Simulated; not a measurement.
## SrCoO3 (Pm-3m): Hubbard U and Hund's J by constrained RPA

Symmetry: Pm-3m, No. 221, cubic system. The conventional cell has a = 3.829 Å, b = 3.829 Å, c = 3.829 Å, α = 90.00°, β = 90.00°, γ = 90.00°. Nearest to Sr lie 12 O at 2.71 Å. Co has 6 O at 1.91 Å nearest. O has 2 Co at 1.91 Å and 4 Sr at 2.71 Å nearest. Farther neighbours and most contacts between anions are not listed.

```
Sr Co O
1.0
     0.00000    0.00000   -3.82890
     0.00000   -3.82890    0.00000
    -3.82890    0.00000    0.00000
Sr Co O
1 1 3
Cartesian
  0.0000 0.0000 0.0000
  -1.9144 -1.9144 -1.9144
  0.0000 -1.9144 -1.9144
  -1.9144 -1.9144 0.0000
  -1.9144 0.0000 -1.9144
```

| Item | Value |
| --- | --- |
| method | DFT, LDA, plane waves, PAW (and 1 further level or step) |
| program | unnamed code |
| settings of one run | cutoff 420 eV, 6×6×6 k-mesh, smearing width 0.08 eV, default PAW, coordination {"Co": "octahedral"}, magnetic state non-magnetic by constraint |
| cost | 2 runs, 2.4 min in all on 4 threads of Intel Xeon Platinum 8259CL at 2.50GHz (Skylake/Cascade Lake), shared host (the runs of this entry) |
| notes | This run has no spin polarisation although its electron count is odd. The cell and positions come from the Crystallography Open Database and are kept as given unless a step says otherwise. Limits: no spin polarisation; no spin-orbit coupling. The bands cross the Fermi level under this constraint, which need not be the crystal’s state: magnetic order, correlation or a lattice distortion may open a gap. |
| Co d + anion p | U 11.42 eV, U′ 9.87 eV, J 0.78 eV, bare V 26.0 eV |
| method | constrained RPA on non-magnetic LDA, 4×4×4 mesh, static; search for lower states off |

For Co d + anion p, screening cuts the on-site interaction from 26.01 eV to 11.42 eV (44 %), while J goes only from 0.92 eV to 0.78 eV: the monopole is screened far more than the multipoles. U − 2J differs from U′ by −0.01 eV, so the Kanamori relation holds well.

[Paths, hosts, dates, memory and timing lines, banners, echoed tables and standing remarks are left out of the program output.]

[Logs are printed without paths, hosts, clocks, repeated set-up lines and the standing remarks that a program may print on its own settings, such as how far it seeks lower states.]

[Runs of the session that timed out or met a known fault of the program may be left out.]

[Hosts, paths, dates, database ids (printed as entryN), source tags and the programs' standing remarks are cut or masked in the printed files.]
